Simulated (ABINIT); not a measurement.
# Aluminum (Fm-3m): electron-phonon coupling, part 2 of 5

Aim: phonons of metallic Aluminum (Fm-3m) and how strongly they couple to the electrons.

ABINIT 10.8.3; DFT PBE, scalar-relativistic, plane waves, PseudoDojo norm-conserving pseudopotentials.

So far. Step 3 (Relaxation): The volume changes by -0.8 % in this run and stands -0.8 % from the first cell. The relaxed cell has a = 4.039 Å (conventional setting).

## Step 5: Linear response at Γ

At q = 0 one unit cell holds all displacements. The response is solved for single atoms along the cell's directions, and symmetry skips those that follow from others. The crystal is treated as a metal, which screens a static field, so no field response is asked.

File dfpt_gamma.abi:

```

# common to the responses
getwfk_filepath "gso_WFK"
kptopt 2
nqpt 1
qpt 0.0 0.0 0.0
asr 0
chneut 0

# displacements
rfphon 1
rfatpol 1 1
rfdir 1 1 1
tolvrs 1.0d-10
prtwf 0
prtpot 1

# basis, mesh and filling
ecut 16.0
ngkpt 12 12 12
nshiftk 1
shiftk 0.0 0.0 0.0
istwfk *1
occopt 7
tsmear 0.01
nband 6
nstep 100
diemac 1000000.0
prtebands 0
prtgsr 0

# cell and atoms
acell 5.396704028 5.396704028 5.396704028
rprim 
    0.0 0.7071067812 0.7071067812
    0.7071067812 0.0 0.7071067812
    0.7071067812 0.7071067812 0.0
ntypat 1
znucl 13
natom 1
typat 1
xred 
    0.0 0.0 0.0
pp_dirpath "./pseudo"
pseudos "Al.upf"
```

Started as:

```
> OMP_NUM_THREADS=1 mpirun -n 2 abinit dfpt_gamma.abi > dfpt_gamma.log
```

Numbers of over 12 decimals in the logs are rounded to 6 here.

dfpt_gamma.abo, the main output file:

```text
[banners, grids, parts of the stress and lines that vanish by symmetry left out]
- input  file    -> dfpt_gamma.abi
- output file    -> dfpt_gamma.abo
- root for input  files -> dfpt_gammai
- root for output files -> dfpt_gammao

 Symmetries : space group Fm -3 m (#225); Bravais cF (face-center cubic)
================================================================================
 Values of the parameters that define the memory need of the present run (RF).
     intxc =       0      iscf =       7    lmnmax =       6     lnmax =       6
     mgfft =      20  mpssoang =       3    mqgrid =    3001     natom =       1
  nloc_mem =       1    nspden =       1   nspinor =       1    nsppol =       1
      nsym =      48    n1xccc =    2501    ntypat =       1    occopt =       7
   xclevel =       2
-    mband =           6        mffmem =           1         mkmem =         434
-   mkqmem =         434        mk1mem =         434           mpw =         347
      nfft =        8000          nkpt =         868
- my_mband =           6
================================================================================
================================================================================

--------------------------------------------------------------------------------
------------- Echo of variables that govern the present computation ------------
--------------------------------------------------------------------------------
-
- outvars: echo of selected default values
-   iomode0 =  0 , fftalg0 =312 , wfoptalg0 =  0
-
- outvars: echo of global parameters not present in the input file
-  max_nthreads =    1
-
 -outvars: echo values of preprocessed input variables --------
            acell      5.3967040280E+00  5.3967040280E+00  5.3967040280E+00 Bohr
              amu      2.69815390E+01
              asr           0
           chneut           0
             ecut      1.60000000E+01 Hartree
-          fftalg         312
           istwfk        1    0    0    0    0    0    1    0    0    0
                         0    0    0    0    0    0    0    0    0    0
                         0    0    0    0    0    0    0    0    0    0
                         0    0    0    0    0    0    0    0    0    0
                         0    0    0    0    0    0    0    0    0    0
                       outvar_i_n : Printing only first  50 k-points.
              ixc     -101130
              kpt      0.00000000E+00  0.00000000E+00  0.00000000E+00
                       8.33333333E-02  0.00000000E+00  0.00000000E+00
                       1.66666667E-01  0.00000000E+00  0.00000000E+00
                       2.50000000E-01  0.00000000E+00  0.00000000E+00
                       [...]
                       outvar_i_n : Printing only first  50 k-points.
           kptopt           2
         kptrlatt       12    0    0      0   12    0      0    0   12
          kptrlen      6.47604483E+01
P           mkmem         434
P          mkqmem         434
P          mk1mem         434
            natom           1
            nband           6
           nbdbuf           2
            ngfft          20      20      20
             nkpt         868
             nqpt           1
            nstep         100
             nsym          48
           ntypat           1
              occ      2.000000  1.000000  0.000000  0.000000  0.000000  0.000000
                       2.000000  1.000000  0.000000  0.000000  0.000000  0.000000
                       2.000000  1.000000  0.000000  0.000000  0.000000  0.000000
                       2.000000  1.000000  0.000000  0.000000  0.000000  0.000000
                       [...]
                       prtocc : prtvol=0, do not print more k-points.
           occopt           7
        optdriver           1
        prtebands           0
           prtgsr           0
           prtpot           1
            prtwf           0
           rfphon           1
            rprim      0.0000000000E+00  7.0710678120E-01  7.0710678120E-01
                       7.0710678120E-01  0.0000000000E+00  7.0710678120E-01
                       7.0710678120E-01  7.0710678120E-01  0.0000000000E+00
          spgroup         225
           symrel      1  0  0   0  1  0   0  0  1      -1  0  0   0 -1  0   0  0 -1
                       0 -1  1   0 -1  0   1 -1  0       0  1 -1   0  1  0  -1  1  0
                      -1  0  0  -1  0  1  -1  1  0       1  0  0   1  0 -1   1 -1  0
                       0  1 -1   1  0 -1   0  0 -1       0 -1  1  -1  0  1   0  0  1
                       [...]
           tolvrs      1.00000000E-10
            typat      1
              wtk        0.00058    0.00116    0.00116    0.00116    0.00116    0.00116
                         0.00058    0.00116    0.00116    0.00116    0.00116    0.00116
                         0.00116    0.00116    0.00116    0.00116    0.00116    0.00116
                         0.00116    0.00116    0.00116    0.00116    0.00116    0.00116
                       [...]
                       outvars : Printing only first  50 k-points.
            znucl       13.00000

================================================================================

 chkinp: Checking input parameters for consistency.

================================================================================
== DATASET  1 ==================================================================
-   mpi_nproc: 2, omp_nthreads: 1 (-1 if OMP is not activated)

--- !DatasetInfo
iteration_state: {dtset: 1, }
dimensions: {natom: 1, nkpt: 868, mband: 6, nsppol: 1, nspinor: 1, nspden: 1, mpw: 347, }
cutoff_energies: {ecut:  16.0, pawecutdg:  -1.0, }
electrons: {nelect:   3.00000000E+00, charge:   0.00000000E+00, occopt:   7.00000000E+00, tsmear:   1.00000000E-02, }
meta: {optdriver: 1, rfphon: 1, }
...

 mkfilename: getwfk from: gso_WFK

 Real(R)+Recip(G) space primitive vectors, cartesian coordinates (Bohr,Bohr^-1):
 R(1)=  0.0000000  3.8160460  3.8160460  G(1)= -0.1310257  0.1310257  0.1310257
 R(2)=  3.8160460  0.0000000  3.8160460  G(2)=  0.1310257 -0.1310257  0.1310257
 R(3)=  3.8160460  3.8160460  0.0000000  G(3)=  0.1310257  0.1310257 -0.1310257
 Unit cell volume ucvol=  1.1114011E+02 bohr^3
 Angles (23,13,12)=  6.00000000E+01  6.00000000E+01  6.00000000E+01 degrees
 setup1 : take into account q-point for computing boxcut.

 getcut: wavevector=  0.0000  0.0000  0.0000  ngfft=  20  20  20
         ecut(hartree)=     16.000   => boxcut(ratio)=   2.05815

--- Pseudopotential description ------------------------------------------------
- pspini: atom type   1  psp file is ./pseudo/Al.upf

   1.22442163E+01                                ecore*ucvol(ha*bohr**3)
--------------------------------------------------------------------------------

 ==>  initialize data related to q vector <==

 The list of irreducible perturbations for this q vector is:
    1)    idir= 1    ipert=   1

================================================================================

 The perturbation idir=   2  ipert=   1 is
 symmetric of a previously calculated perturbation.
 So, its SCF calculation is not needed.

 The perturbation idir=   3  ipert=   1 is
 symmetric of a previously calculated perturbation.
 So, its SCF calculation is not needed.

--------------------------------------------------------------------------------
 Perturbation wavevector (in red.coord.)   0.000000  0.000000  0.000000
 Perturbation : displacement of atom   1   along direction   1
 Found     4 symmetries that leave the perturbation invariant.
 symkpt : the number of k-points, thanks to the symmetries,
 is reduced to   280 .

--------------------------------------------------------------------------------

--------------------------------------------------------------------------------

 dfpt_looppert : total number of electrons, from k and k+q
  fully or partially occupied states are    3.000000E+00 and    3.000000E+00.
 Initialisation of the first-order wave-functions :
  ireadwf=   0

--- !BeginCycle
iteration_state: {dtset: 1, }
solver: {iscf: 7, nstep: 100, nline: 4, wfoptalg: 0, }
tolerances: {tolvrs: 1.00E-10, }
...

     iter   2DEtotal(Ha)        deltaE(Ha) residm    vres2
-ETOT  1  8.30855436608635E-03 -1.188E+01 1.237E+00 1.632E+01
 ETOT  2  1.18377443433015E-04 -8.190E-03 8.923E-03 1.675E-01
 ETOT  3  1.62760933752892E-06 -1.167E-04 1.105E-03 1.012E-03
 ETOT  4  8.00909281561957E-07 -8.267E-07 8.330E-06 2.149E-06
 ETOT  5  8.00278628698692E-07 -6.307E-10 1.229E-06 1.592E-08
 ETOT  6  8.00270429035521E-07 -8.198E-12 9.203E-09 6.618E-11

 At SCF step    6       vres2   =  6.62E-11 < tolvrs=  1.00E-10 =>converged.
================================================================================

 ----iterations are completed or convergence reached----

 Mean square residual over all n,k,spin=   36.054E-12; max=  92.028E-10

 Thirteen components of 2nd-order total energy (hartree) are
 1,2,3: 0th-order hamiltonian combined with 1st-order wavefunctions
     kin0=   1.05571077E+01 eigvalue=  -4.13447006E-01  local=  -5.25428682E+00
 4,5,6: 1st-order hamiltonian combined with 1st and 0th-order wfs
 loc psp =   1.16439492E+01  Hartree=   2.65433781E-01     xc=  -3.10200805E-01
 note that "loc psp" includes a xc core correction that could be resolved
 7,8,9: eventually, occupation + non-local contributions
    edocc=   5.66816933E-01     enl0=   6.48023754E+00   enl1=  -3.54272722E+01
 1-9 gives the relaxation energy (to be shifted if some occ is /=2.0)
   erelax=  -1.18916617E+01
 10,11,12 Non-relaxation  contributions : frozen-wavefunctions and Ewald
 fr.local=  -5.16132521E+00 fr.nonlo=   1.77136388E+01  Ewald=   0.00000000E+00
 13,14 Frozen wf xc core corrections (1) and (2)
 frxc 1  =  -2.66172349E+00  frxc 2 =   2.00107236E+00
 Resulting in :
 2DEtotal=    0.8002704326E-06 Ha. Also 2DEtotal=    0.217764678424E-04 eV
    (2DErelax=   -1.1891661672E+01 Ha. 2DEnonrelax=    1.1891662472E+01 Ha)
    (  non-var. 2DEtotal :    9.8388118408E-07 Ha)

================================================================================

 ---- first-order wavefunction calculations are completed ----

 ==> Compute Derivative Database <==

  2nd-order matrix (non-cartesian coordinates, masses not included,
   asr not included )
     j1       j2             matrix element
  dir pert dir pert     real part     imaginary part

   1    1   1    1         0.0000009829         0.0000000000
   1    1   2    1         0.0000004915         0.0000000000
   1    1   3    1         0.0000004915         0.0000000000
   1    1   2    3         0.0000000000         0.0000000000
   1    1   3    3         0.0000000000         0.0000000000

   2    1   1    1         0.0000004915         0.0000000000
   2    1   2    1         0.0000009829         0.0000000000
   2    1   3    1         0.0000004915         0.0000000000
   2    1   1    3         0.0000000000         0.0000000000
   2    1   3    3         0.0000000000         0.0000000000

   3    1   1    1         0.0000004915         0.0000000000
   3    1   2    1         0.0000004915         0.0000000000
   3    1   3    1         0.0000009829         0.0000000000
   3    1   1    3         0.0000000000         0.0000000000
   3    1   2    3         0.0000000000         0.0000000000

   1    3   2    1         0.0000000000         0.0000000000
   1    3   3    1         0.0000000000         0.0000000000

   2    3   1    1         0.0000000000         0.0000000000
   2    3   3    1         0.0000000000         0.0000000000

   3    3   1    1         0.0000000000         0.0000000000
   3    3   2    1         0.0000000000         0.0000000000

  Dynamical matrix, in cartesian coordinates,
   if specified in the inputs, asr has been imposed
     j1       j2             matrix element
  dir pert dir pert     real part    imaginary part

   1    1   1    1         0.0000000337         0.0000000000
   1    1   2    1         0.0000000000         0.0000000000
   1    1   3    1         0.0000000000         0.0000000000

   2    1   1    1         0.0000000000         0.0000000000
   2    1   2    1         0.0000000337         0.0000000000
   2    1   3    1         0.0000000000         0.0000000000

   3    1   1    1         0.0000000000         0.0000000000
   3    1   2    1         0.0000000000         0.0000000000
   3    1   3    1         0.0000000337         0.0000000000

  Phonon wavevector (reduced coordinates) :  0.00000  0.00000  0.00000
 Phonon energies in Hartree :
   8.283491E-07  8.283496E-07  8.283513E-07
 Phonon frequencies in cm-1    :
-  1.818016E-01  1.818017E-01  1.818021E-01

== END DATASET(S) ==============================================================
================================================================================

 -outvars: echo values of variables after computation
            acell      5.3967040280E+00  5.3967040280E+00  5.3967040280E+00 Bohr
           etotal      8.0027042904E-07
            fcart      0.0000000000E+00  0.0000000000E+00  0.0000000000E+00
           strten      0.0000000000E+00  0.0000000000E+00  0.0000000000E+00
================================================================================
```

Wall time 3.6 s (2 MPI ranks of Intel Xeon 6975P-C (Granite Rapids), shared host).

With one atom there are acoustic modes alone, which should vanish; they come out at 0.18 cm⁻¹ in size, the error that the sum rule removes later.

## Step 6: Phonons on a q mesh

Linear response treats each wavevector of the 4×4×4 mesh in the unit cell; the first-order potentials are kept for the electron-phonon matrix elements.

File dfpt_q.abi:

```
ndtset 7

# wavevectors
qpt1 0.25 0.0 0.0
qpt2 0.5 0.0 0.0
qpt3 0.25 0.25 0.0
qpt4 0.5 0.25 0.0
qpt5 -0.25 0.25 0.0
qpt6 0.5 0.5 0.0
qpt7 -0.25 0.5 0.25

# displacements
getwfk_filepath "gso_WFK"
getwfq_filepath "gso_WFK"
kptopt 3
nqpt 1
rfphon 1
rfatpol 1 1
rfdir 1 1 1
tolvrs 1.0d-10
prtwf 0
prtpot 1

# basis, mesh and filling
ecut 16.0
ngkpt 12 12 12
nshiftk 1
shiftk 0.0 0.0 0.0
istwfk *1
occopt 7
tsmear 0.01
nband 6
nstep 100
diemac 1000000.0
prtebands 0
prtgsr 0

# cell and atoms
acell 5.396704028 5.396704028 5.396704028
rprim 
    0.0 0.7071067812 0.7071067812
    0.7071067812 0.0 0.7071067812
    0.7071067812 0.7071067812 0.0
ntypat 1
znucl 13
natom 1
typat 1
xred 
    0.0 0.0 0.0
pp_dirpath "./pseudo"
pseudos "Al.upf"
```

Started as:

```
> OMP_NUM_THREADS=1 mpirun -n 2 abinit dfpt_q.abi > dfpt_q.log
```

dfpt_q.abo, the main output file:

```text
[banners, grids, parts of the stress and lines that vanish by symmetry left out]
- input  file    -> dfpt_q.abi
- output file    -> dfpt_q.abo
- root for input  files -> dfpt_qi
[...]
DATASET    1 : space group Fm -3 m (#225); Bravais cF (face-center cubic)
[...]
nfft =        8000          nkpt =        1728
[...]
DATASET    2 : space group Fm -3 m (#225); Bravais cF (face-center cubic)
[...]
nfft =        8000          nkpt =        1728
[...]
DATASET    3 : space group Fm -3 m (#225); Bravais cF (face-center cubic)
[...]
nfft =        8000          nkpt =        1728
[...]
DATASET    4 : space group Fm -3 m (#225); Bravais cF (face-center cubic)
[...]
nfft =        8000          nkpt =        1728
[...]
DATASET    5 : space group Fm -3 m (#225); Bravais cF (face-center cubic)
[...]
nfft =        8000          nkpt =        1728
[...]
DATASET    6 : space group Fm -3 m (#225); Bravais cF (face-center cubic)
[...]
nfft =        8000          nkpt =        1728
[...]
DATASET    7 : space group Fm -3 m (#225); Bravais cF (face-center cubic)
[...]
nfft =        8000          nkpt =        1728
[...]
== DATASET  1 ==================================================================
[...]
cutoff_energies: {ecut:  16.0, pawecutdg:  -1.0, }
[...]
Perturbation : displacement of atom   1   along direction   1
[...]
-ETOT  1   5.269405     -2.570E+01 1.920E+00 3.127E+04
 ETOT  2   1.507457     -3.762E+00 5.925E-02 2.765E+03
 ETOT  3   1.144478     -3.630E-01 6.339E-03 5.146E-02
 ETOT  4   1.144454     -2.410E-05 1.876E-04 7.719E-04
 ETOT  5   1.144454     -2.808E-07 3.237E-06 2.782E-05
[...]
At SCF step    8       vres2   =  1.38E-12 < tolvrs=  1.00E-10 =>converged.
[...]
Perturbation : displacement of atom   1   along direction   2
[...]
-ETOT  1  0.372306     -1.220E+01 3.199E+00 1.177E+01
[...]
At SCF step    7       vres2   =  3.13E-12 < tolvrs=  1.00E-10 =>converged.
[...]
Phonon wavevector (reduced coordinates) :  0.25000  0.00000  0.00000
 Phonon energies in Hartree :
[...]
Phonon frequencies in cm-1    :
-  1.110523E+02  1.110523E+02  2.270685E+02
[...]
== DATASET  2 ==================================================================
[...]
cutoff_energies: {ecut:  16.0, pawecutdg:  -1.0, }
[...]
- 13.00000   3.00000  171031                  znucl, zion, pspdat
[...]
Perturbation : displacement of atom   1   along direction   1
[...]
-ETOT  1   2.017917     -1.882E+01 7.932E-01 4.112E+02
[...]
At SCF step    7       vres2   =  5.37E-12 < tolvrs=  1.00E-10 =>converged.
[...]
Perturbation : displacement of atom   1   along direction   2
[...]
-ETOT  1   2.494588     -2.113E+01 7.576E-01 5.606E+02
[...]
ETOT  6   2.141336     -3.399E-11 1.194E-11 3.135E-10
 ETOT  7   2.141336     -1.492E-13 4.860E-13 1.693E-12
 At SCF step    7       vres2   =  1.69E-12 < tolvrs=  1.00E-10 =>converged.
[...]
Phonon wavevector (reduced coordinates) : -0.25000  0.50000  0.25000
 Phonon energies in Hartree :
[...]
Phonon frequencies in cm-1    :
-  2.154422E+02  2.683396E+02  2.683396E+02
[...]
fcart7     0.0000000000E+00  0.0000000000E+00  0.0000000000E+00
       
================================================================================
```

Run time: 3.1 min. Hardware: 2 MPI ranks.

Read from the output:

```yaml
lowest_mode_on_the_q_mesh_acoustic_ones_at_the_zone_centre_apart: 111.0 cm⁻¹
```

Frequencies (cm⁻¹) before the sum rule at the irreducible wavevectors but Γ, which is solved apart; negative means imaginary. Frequencies by wavevector:

```csv
q (fractions),star,mode 1,mode 2,mode 3
0.25 0 0,8,111,111,227.1
0.5 0 0,4,140.1,140.1,312.3
0.25 0.25 0,6,137.7,137.7,224.9
0.5 0.25 0,24,172.8,222.3,295.3
-0.25 0.25 0,12,154.4,209.1,277.7
0.5 0.5 0,3,196.1,196.1,331.6
-0.25 0.5 0.25,6,215.4,268.3,268.3
```

(Continued in part 3 of 5.)

[Host names and launcher messages were left out of these logs when they were recorded.]

[Logs are printed without paths, hosts, clocks, repeated set-up lines and the standing remarks that a program may print on its own settings, such as how far it seeks lower states.]

[Hosts, paths, dates, database ids (printed as entryN), source tags and the programs' standing remarks are cut or masked in the printed files.]
